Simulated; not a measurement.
## Levels of theory for the phonons of Mg (Im-3m, 1 atom in the cell)

Wanted: the same phonon run on Mg (Im-3m, 1 atom in the cell) at several levels of theory.

Method: DFT PBEsol, scalar-relativistic, plane waves, PAW, in the first sound run; inputs show where later runs differ.

This is not the structure that Mg takes at ambient pressure and room temperature (hexagonal, No. 194); it is a model or a phase of other conditions.

### Step 1. Set-up

It takes space group Im-3m (No. 229, cubic). Conventional cell: a = 3.546 Å, b = 3.546 Å, c = 3.546 Å, α = 90.00°, β = 90.00°, γ = 90.00°. Mg has 8 Mg at 3.07 Å nearest.

### Step 2. Relaxation

The cell and atoms are relaxed, since residual forces and stress would shift the frequencies.

input.yaml reads:

```yaml
crystal:
  lattice:
    - [-1.7727644967, 1.7727644967, 1.7727644967]
    - [1.7727644967, -1.7727644967, 1.7727644967]
    - [1.7727644967, 1.7727644967, -1.7727644967]
  atoms:
    - { symbol: Mg, position: [0.0, 0.0, 0.0] }
kpoints:
  mp_grid: { grid: [14, 14, 14] }
hamiltonian:
  xc: pbesol
scf:
  occupations: { method: gaussian, width: 0.1 }
output:
  forces: true
  stress: true
  eigenvalues: true
  write_density: true
  write_potential: true
  elf: true
  volumetric_format: npy
relax:
  adjacent_minimum: "off"
  f_tol: 0.005
  max_steps: 80
  cell: { stress_tol: 0.05 }
```

Command:

```
$ dft run input.yaml --threads 4 --pin off --max-ram 7168MiB --backend cpu --events-out ev --progress --plain --runs-dir out
```

Numbers of over 12 decimals in the logs are rounded to 6 here.

Log:

```text
Engine: dft, aarch64-unknown-linux-gnu
Pseudopotentials: kind: paw
Pseudopotential: Mg, paw, valence charge 10, recommended cutoff 420 eV (normal), Mg.paw
Functional definition: PBEsol
  exchange = pbesol_x
  correlation = pbesol_c
Crystal: 1 atoms, lattice volume = 22.285 Å³
Basis set: ecut = 420 eV, 429 PW (Γ), exchange–correlation on 48×48×48 points (8 copies of the dense FFT grid, shifted against one another)
Bands: 9, of which v1, the nominal top of the filled ones, is band 5 counted from 1 (4 counted from 0)
Symmetry: 48 space group operations
Space group: Im-3m (ITA 229), of the structure as read, at distance tolerance 2.8e-5 Å
k-points: 104 of 2744
Non-local potential: Mg, projectors of the file, l = 0: 3, l = 1: 2, l = 2: 1
PAW form: soft (Blöchl's): semilocal exchange-correlation on the pseudo side does not see the compensation charge
PAW frozen core: Mg, regenerated for the run's functional, and the local potential with it (the file was generated under x = pbe(κ = 0.804, μ = 0.219515), c = pbe(β = 0.066725))
PAW one-centre angular grid: Mg, 110 points (default); XC on 64 Gauss nodes
Initial density: superposition of atomic densities (neutral atoms: chi_scale 0, normalization atom), corrected by the library's trained network
Initial wavefunctions: pseudopotential atomic-orbital guess
Functional: x = pbesol(κ = 0.804, μ = 0.123457), c = pbesol(β = 0.046)
SCF iter   1: F=—  HF=-1912.025394 eV  |F-HF|=—  |Δ(HF+E_count)|=         —  Δρ=1.95e-3  dr2=3.14e-4  ethr=1.77e-3  ⟨swp⟩=5.3  Hψ=6544  notcnv=0
preconditioner: auto → none  [metal: Δε(μ)=0.094 eV  Ē_g=10.213 eV  σ=0.100 eV  W_gap=0.49  n_scr=0 (ndim 8)  ℏωp=11.1 eV  f_vac=0.000  D(μ)=0.37/eV (n_scr^D=0)]
SCF iter   2: F=—  HF=-1912.024922 eV  |F-HF|=—  |Δ(HF+E_count)|=   4.72e-4  Δρ=5.31e-4  dr2=2.36e-5  ethr=3.14e-6  ⟨swp⟩=2.3  Hψ=2263  notcnv=0
SCF iter   3: F=—  HF=-1912.024899 eV  |F-HF|=—  |Δ(HF+E_count)|=   2.27e-5  Δρ=8.00e-5  dr2=7.48e-7  ethr=2.36e-7  ⟨swp⟩=2.0  Hψ=1444  notcnv=0  defer=1
iter 4 did not close the SCF: its close was put off for the readings that it lacked (scf_convergence_deferred on its scf_iter line)
SCF iter   4: F=-1912.024900 eV  HF=-1912.024900 eV  |F-HF|=7.15e-8  |Δ(HF+E_count)|=   5.53e-7  Δρ=2.00e-5  dr2=2.84e-8  ethr=7.48e-9  ⟨swp⟩=2.0  Hψ=1359  notcnv=0  defer=1
iter 5 did not close the SCF: its close was put off for the readings that it lacked (scf_convergence_deferred on its scf_iter line)
SCF iter   5: F=-1912.024900 eV  HF=-1912.024900 eV  |F-HF|=9.60e-10  |Δ(HF+E_count)|=   4.51e-8  Δρ=2.60e-6  dr2=3.85e-10  ethr=2.84e-10  ⟨swp⟩=2.0  Hψ=1446  notcnv=0  defer=1
SCF iter   6: F=-1912.024900 eV  HF=-1912.024900 eV  |F-HF|=1.43e-11  |Δ(HF+E_count)|=  6.05e-10  Δρ=2.80e-7  dr2=6.36e-12  ethr=3.85e-12  ⟨swp⟩=4.5  Hψ=3995  notcnv=0
SCF 1 converged in 6 iterations: F = -1912.024900 eV  dr2 = 6.36e-12
  greatest PAW one-centre occupation: 1.000 electrons in one spin orbital (limit 2), on the Mg atom at site 0 (counted from 0), in its partial waves of l = 0
relax step   1: F+E_penalty+E_count = -1912.02489959 eV  Δ(F+E_penalty+E_count) = +0.000e0 eV  max|allowed force component| = 0.000e0 eV/Å  Δτ_max = 0.0000 Å  P = +0.340 GPa  Ω = 22.285 Å³  (6 SCF iters, dr2 threshold 1.00e-7 eV, accepted)
Crystal: 1 atoms, lattice volume = 22.441 Å³
Initial density: handed on by an earlier stage of this run
Initial wavefunctions: those handed on with the density
iter 1 solved again at ethr=7.03e-9 eV; its pass at ethr=3.10e-3 eV (dr2=7.03e-7 eV) is discarded
SCF iter   1: F=—  HF=-1912.025103 eV  |F-HF|=—  |Δ(HF+E_count)|=         —  Δρ=5.69e-5  dr2=8.00e-7  ethr=7.03e-9  ⟨swp⟩=3.4  Hψ=9175  notcnv=0
preconditioner: auto → none  [insulator: Δε(μ)=0.099 eV  Ē_g=10.168 eV  σ=0.100 eV  W_gap=0.52  n_scr=0 (ndim 8)  ℏωp=11.1 eV  f_vac=0.000  D(μ)=0.37/eV (n_scr^D=0)  ε∞_Penn≈2.2]
SCF iter   2: F=—  HF=-1912.025100 eV  |F-HF|=—  |Δ(HF+E_count)|=   2.34e-6  Δρ=2.72e-5  dr2=1.75e-7  ethr=7.03e-9  ⟨swp⟩=1.3  Hψ=973  notcnv=0
SCF iter   3: F=-1912.025100 eV  HF=-1912.025100 eV  |F-HF|=9.98e-11  |Δ(HF+E_count)|=   2.64e-7  Δρ=4.53e-7  dr2=2.63e-11  ethr=1.00e-9  ⟨swp⟩=7.7  Hψ=5770  notcnv=0
SCF 2 converged in 3 iterations: F = -1912.025100 eV  dr2 = 2.63e-11
relax step   2: F+E_penalty+E_count = -1912.02509996 eV  Δ(F+E_penalty+E_count) = -2.004e-4 eV  max|allowed force component| = 0.000e0 eV/Å  Δτ_max = 0.0000 Å  P = +0.078 GPa  Ω = 22.441 Å³  energy of the carried Pulay correction = -1.962e-6 eV  (3 SCF iters, dr2 threshold 1.00e-7 eV, accepted)
Crystal: 1 atoms, lattice volume = 22.487 Å³
iter 1 solved again at ethr=5.99e-10 eV; its pass at ethr=3.10e-3 eV (dr2=5.99e-8 eV) is discarded
SCF iter   1: F=—  HF=-1912.025112 eV  |F-HF|=—  |Δ(HF+E_count)|=         —  Δρ=1.69e-5  dr2=6.92e-8  ethr=5.99e-10  ⟨swp⟩=3.4  Hψ=9174  notcnv=0
preconditioner: auto → none  [insulator: Δε(μ)=0.100 eV  Ē_g=10.154 eV  σ=0.100 eV  W_gap=0.52  n_scr=0 (ndim 8)  ℏωp=11.1 eV  f_vac=0.000  D(μ)=0.37/eV (n_scr^D=0)  ε∞_Penn≈2.2]
SCF iter   2: F=—  HF=-1912.025111 eV  |F-HF|=—  |Δ(HF+E_count)|=   1.57e-6  Δρ=8.08e-6  dr2=1.52e-8  ethr=5.99e-10  ⟨swp⟩=1.3  Hψ=994  notcnv=0
SCF iter   3: F=-1912.025111 eV  HF=-1912.025111 eV  |F-HF|=1.30e-11  |Δ(HF+E_count)|=   2.30e-8  Δρ=1.61e-7  dr2=3.31e-12  ethr=1.51e-10  ⟨swp⟩=6.0  Hψ=3569  notcnv=0
SCF 3 converged in 3 iterations: F = -1912.025111 eV  dr2 = 3.31e-12
relax step   3: F+E_penalty+E_count = -1912.02511078 eV  Δ(F+E_penalty+E_count) = -1.081e-5 eV  max|allowed force component| = 0.000e0 eV/Å  Δτ_max = 0.0000 Å  P = +0.001 GPa  Ω = 22.487 Å³  energy of the carried Pulay correction = -2.545e-6 eV  (3 SCF iters, dr2 threshold 1.51e-8 eV, accepted)
Initial wavefunctions: pseudopotential atomic-orbital guess (no wavefunctions were taken with the density)
iter 1 solved again at ethr=7.03e-9 eV; its pass at ethr=3.10e-3 eV (dr2=7.03e-7 eV) is discarded
SCF iter   1: F=—  HF=-1912.025114 eV  |F-HF|=—  |Δ(HF+E_count)|=         —  Δρ=1.38e-6  dr2=5.66e-11  ethr=7.03e-9  ⟨swp⟩=3.8  Hψ=9532  notcnv=0
SCF iter   2: F=—  HF=-1912.025113 eV  |F-HF|=—  |Δ(HF+E_count)|=   1.49e-6  Δρ=6.53e-7  dr2=1.17e-11  ethr=1.00e-12  ⟨swp⟩=2.2  Hψ=1484  notcnv=0
SCF iter   3: F=-1912.025113 eV  HF=-1912.025113 eV  |F-HF|=9.09e-13  |Δ(HF+E_count)|=  1.25e-11  Δρ=6.95e-8  dr2=3.42e-13  ethr=1.00e-12  ⟨swp⟩=6.1  Hψ=4182  notcnv=0
SCF 4 converged in 3 iterations: F = -1912.025113 eV  dr2 = 3.42e-13
relax step   4: F+E_penalty+E_count = -1912.02511292 eV  Δ(F+E_penalty+E_count) = -2.143e-6 eV  max|allowed force component| = 0.000e0 eV/Å  Δτ_max = 0.0000 Å  P = +0.001 GPa  Ω = 22.487 Å³  stress off target by 9.75e-4 GPa  SCF on the basis re-selected at this cell (its energy is not comparable with the rows above)  (3 SCF iters)
basis re-selected at this cell: Δ(F+E_penalty+E_count) = -2.143e-6 eV, ΔP = -0.000 GPa vs the last step (what re-selecting the basis moved, of the pressure what is left beyond the Pulay correction that the steps carried, after the strain that the cell walked since its last selection, with what the two solves' SCF thresholds leave and, on support functions, any second-order correction that the steps lacked; it is no measure of the basis error at this ecutwfc). This SCF's stress stands 9.75e-4 GPa from its target on what of the cell is left free (relax.cell.stress_tol is 5.00e-2 GPa) and its largest allowed force component is 0.00e0 eV/Å (relax.f_tol is 5.00e-3 eV/Å): [rest of the remark cut]
SCF converged after 3 iterations
Free energy (F): -1912.025113 eV
Harris-Foulkes:  -1912.025113 eV  (|F-HF|=9.09e-13)
Internal energy: -1912.023246 eV  (E = F + TS)
E sigma→0 (E₀):  -1912.024179 eV
Entropy (-TS):   -0.001867 eV (-1.867 meV/atom)
Fermi energy:    5.844607 eV
--- Per-component energies (eV) ---
  E_band       = -354.580598
  E_kinetic    = 74.964809
  E_local      = -1611.882316  (includes V_loc(G=0)·N_el)
  E_nonlocal   = 96.397344
  E_hartree    = 574.699405
  E_xc         = -28.176548
  E_vxc        = -36.531202  (∫ρ·V_xc dr)
  E_paw        = -281.295013  (= ΣΔE_a)
  E_vpaw       = -26.928018  (= ΣTr[D̂ρ^β])
  E_aug_tail   = -0.000002  (compensation charges beyond the density's cutoff)
  E_ewald      = -736.789787
  E_core_change = 0.058862  (= ΣΔE_core)
  E_smearing   = -0.001867  (= −TS)
  E_closure    = -0.000000  (closes the sum)
  Σ components = -1912.025113   (vs F -1912.025113, Δ=0.00e0)
--- Forces (eV/Å), atoms counted from 1 ---
  atom   1  Mg     0.00000000     0.00000000     0.00000000
  max |Σ_I F_I| component: 9.53e-31 eV/Å
--- Stress (GPa, compression-positive) ---
        0.000975      -0.000000      -0.000000
       -0.000000       0.000975       0.000000
       -0.000000      -0.000000       0.000975
  P = ⅓ Tr σ = 0.0010 GPa (0.010 kbar)
--- Band table (eV; the first three rows and the last of 104) ---
  k-point 0: bands = ["-69.8732", "-36.7962", "-36.7962", "-36.7962", "-1.2377", "18.9486", "18.9486", "18.9486", "20.9895"]
  k-point 1: bands = ["-69.8730", "-36.7980", "-36.7969", "-36.7962", "-1.1156", "17.5647", "18.3488", "18.3996", "19.8922"]
  k-point 2: bands = ["-69.8725", "-36.8031", "-36.7986", "-36.7962", "-0.7503", "15.1037", "17.3015", "17.5135", "18.7535"]
  k-point 103: bands = ["-69.8667", "-36.8234", "-36.8234", "-36.8234", "9.6989", "9.6989", "9.6989", "9.8089", "9.8089"]
--- Relaxed structure (3 steps of the walk, 3 accepted, 1 SCFs on fresh bases) ---
  F+E_penalty+E_count = -1912.02511292 eV   max|allowed force component| = 0.000e0 eV/Å   (the final SCF, on the basis selected at the relaxed cell)
  cell:  # Å, volume = 22.4871 Å³
    - [-1.778108, 1.778108, 1.778108]
    - [1.778108, -1.778108, 1.778108]
    - [1.778108, 1.778108, -1.778108]
  atoms:
    - { symbol: Mg, position: [0.0, 0.0, 0.0] }
```

The job ended after 1.5 s (4 threads of Arm Neoverse V2, shared host; peak memory 0.28 GiB; 5 s of CPU time).

Step by step:

```tsv
step	energy less that of the first step (eV)	largest force component (eV/Å)	pressure (GPa)	volume (Å³)
1	0.0000	0.0000	0.34	22.29
2	-0.0002	0.0000	0.08	22.44
3	-0.0002	0.0000	0.00	22.49
4*	-0.0002	0.0000	0.00	22.49
```

Relaxation steps marked * repeat the geometry before them on a plane-wave basis chosen anew for their cell, so energy and pressure can jump there.

```tsv
conventional cell, symmetrised	before	after	change
a (Å)	3.546	3.556	+0.3 %
b (Å)	3.546	3.556	+0.3 %
c (Å)	3.546	3.556	+0.3 %
volume (Å³/atom)	22.29	22.49	+0.9 %
```

Final coordinates:

```xyz
1
Lattice="-1.7781 1.7781 1.7781 1.7781 -1.7781 1.7781 1.7781 1.7781 -1.7781" Properties=species:S:1:pos:R:3 pbc="T T T"
Mg    0.0000    0.0000    0.0000
```

This step gave:

* pressure: 9.75e-4 GPa
* volume per atom: 22.49 Å³
* gap on the k-mesh: 0 eV

Valence density in the ac plane of the conventional cell at fractional y = 0.000, with atoms of Mg within 0.2 Å of it. It is the smooth field of the valence electrons, not physical close to the nuclei.

Values in e/Å³, 14 rows by 14 columns, each cell a mean:
```
20 11  2  0  0  0  0  0  0  0  0  0  5 15
 7  4  1  0  0  0  0  0  0  0  0  0  1  5
 1  0  0  0  0  0  0  0  0  0  0  0  0  0
 0  0  0  0  0  0  0  0  0  0  0  0  0  0
 0  0  0  0  0  0  0  0  0  0  0  0  0  0
 0  0  0  0  0  0  0  0  0  0  0  0  0  0
 0  0  0  0  0  0  0  0  0  0  0  0  0  0
 0  0  0  0  0  0  0  0  0  0  0  0  0  0
 0  0  0  0  0  0  0  0  0  0  0  0  0  0
 0  0  0  0  0  0  0  0  0  0  0  0  0  0
 0  0  0  0  0  0  0  0  0  0  0  0  0  0
 3  2  0  0  0  0  0  0  0  0  0  0  1  2
16  9  2  0  0  0  0  0  0  0  0  0  4 11
28 16  3  0  0  0  0  0  0  0  0  1  7 20
```
Columns run along a (3.6 Å), rows up along c (3.6 Å), edges of the conventional cell, whose origin can differ from the input's. Atoms in or near the plane, at fractional coordinates: Mg at (0.00, 0.00).

Electrostatic potential energy in the ac plane of the conventional cell at fractional y = 0.000, with atoms of Mg within 0.2 Å of it. With pseudopotentials it is smooth inside the atoms' cores, unlike the true potential.

Ten even steps from '0' (-65 eV) to '9' (8 eV), each cell a mean:
```
00589999998730
23689999999853
67899999999887
88999999999998
99999999999999
99999999999999
99999999999999
99999999999999
99999999999999
99999999999999
78899999999988
45789999999865
01589999998730
00479999998620
```
Columns run along a (3.6 Å; values clipped at the 3rd and 97th percentile), rows up along c (3.6 Å), edges of the conventional cell, whose origin can differ from the input's. Atoms in or near the plane, at fractional coordinates: Mg at (0.00, 0.00).

ELF in the ac plane of the conventional cell at fractional y = 0.000, with atoms of Mg within 0.2 Å of it. It is the smooth field of the valence electrons, not physical close to the nuclei.

Ten even steps from '_' (0.08) to '@' (0.55), each cell a mean:
```
==**==__..**@@@@%%==__..****
**++::__::##@@@@@@**..__==**
::..__..++@@@@@@@@%%==____..
____::++%%@@@@@@@@@@##==..__
==++**%%@@@@@@@@@@@@@@%%**==
%%%%@@@@@@@@@@@@@@@@@@@@@@%%
@@@@@@@@@@@@@@@@@@@@@@@@@@@@
@@@@@@@@@@@@@@@@@@@@@@@@@@@@
**##%%@@@@@@@@@@@@@@@@@@##**
__..--##@@@@@@@@@@@@%%++::..
______::##@@@@@@@@%%++..____
++==..__--%%@@@@@@**::__::==
++**==__..##@@@@%%++__..++**
--++++____**@@@@%%==__::**==
```
Columns run along a (3.6 Å), rows up along c (3.6 Å), edges of the conventional cell, whose origin can differ from the input's. Atoms in or near the plane, at fractional coordinates: Mg at (0.00, 0.00).

In this step the volume went from 22.29 to 22.49 Å³/atom.

### Step 3. Tight relaxation

Phonons need a cell at rest on their own settings, so the relaxation is repeated with tight tolerances on forces and stress on the k mesh and occupations of the first response run.

input.yaml reads:

```yaml
crystal:
  lattice:
    - [-1.778107963, 1.778107963, 1.778107963]
    - [1.778107963, -1.778107963, 1.778107963]
    - [1.778107963, 1.778107963, -1.778107963]
  atoms:
    - { symbol: Mg, position: [0.0, 0.0, 0.0] }
kpoints:
  mp_grid: { grid: [16, 16, 16] }
hamiltonian:
  xc: pbesol
scf:
  occupations: { method: methfessel_paxton, width: 0.15 }
output:
  forces: true
  stress: true
  eigenvalues: true
relax:
  adjacent_minimum: "off"
  f_tol: 0.001
  max_steps: 60
  cell: { stress_tol: 0.01 }
```

Log:

```text
[...]
Crystal: 1 atoms, lattice volume = 22.487 Å³
Basis set: ecut = 420 eV, 429 PW (Γ), exchange–correlation on 48×48×48 points (8 copies of the dense FFT grid, shifted against one another)
Bands: 9, of which v1, the nominal top of the filled ones, is band 5 counted from 1 (4 counted from 0)
Symmetry: 48 space group operations
[...]
k-points: 145 of 4096
[...]
0.000000      -0.000000       0.002684
  P = ⅓ Tr σ = 0.0027 GPa (0.027 kbar)
--- Band table (eV; the first three rows and the last of 145) ---
[...]
--- Relaxed structure (2 steps of the walk, 2 accepted, 1 SCFs on fresh bases) ---
[...]
cell:  # Å, volume = 22.4925 Å³
    - [-1.778248, 1.778248, 1.778248]
    - [1.778248, -1.778248, 1.778248]
    - [1.778248, 1.778248, -1.778248]
  atoms:
    - { symbol: Mg, position: [0.0, 0.0, 0.0] }
[key lines of the parts left out:]
SCF converged after 4 iterations
Free energy (F): -1912.022297 eV
Fermi energy:    5.810655 eV
```

Elapsed: 1.4 s, on 4 threads; peak memory 0.29 GiB.

Little changed from the start: no atom moved by 0.005 Å and no cell edge by 0.1 %.

Numbers from this step:

| Item | Value |
| --- | --- |
| pressure | 0.002684 GPa |

The forces vanish by symmetry and the pressure is 0.003 GPa, within the tolerances set. The cell now holds 22.49 Å³/atom.

(Continued in part 2 of 3.)

[Logs are printed without paths, hosts, clocks, repeated set-up lines and the standing remarks that a program may print on its own settings, such as how far it seeks lower states.]

[Hosts, paths, dates, database ids (printed as entryN), source tags and the programs' standing remarks are cut or masked in the printed files.]
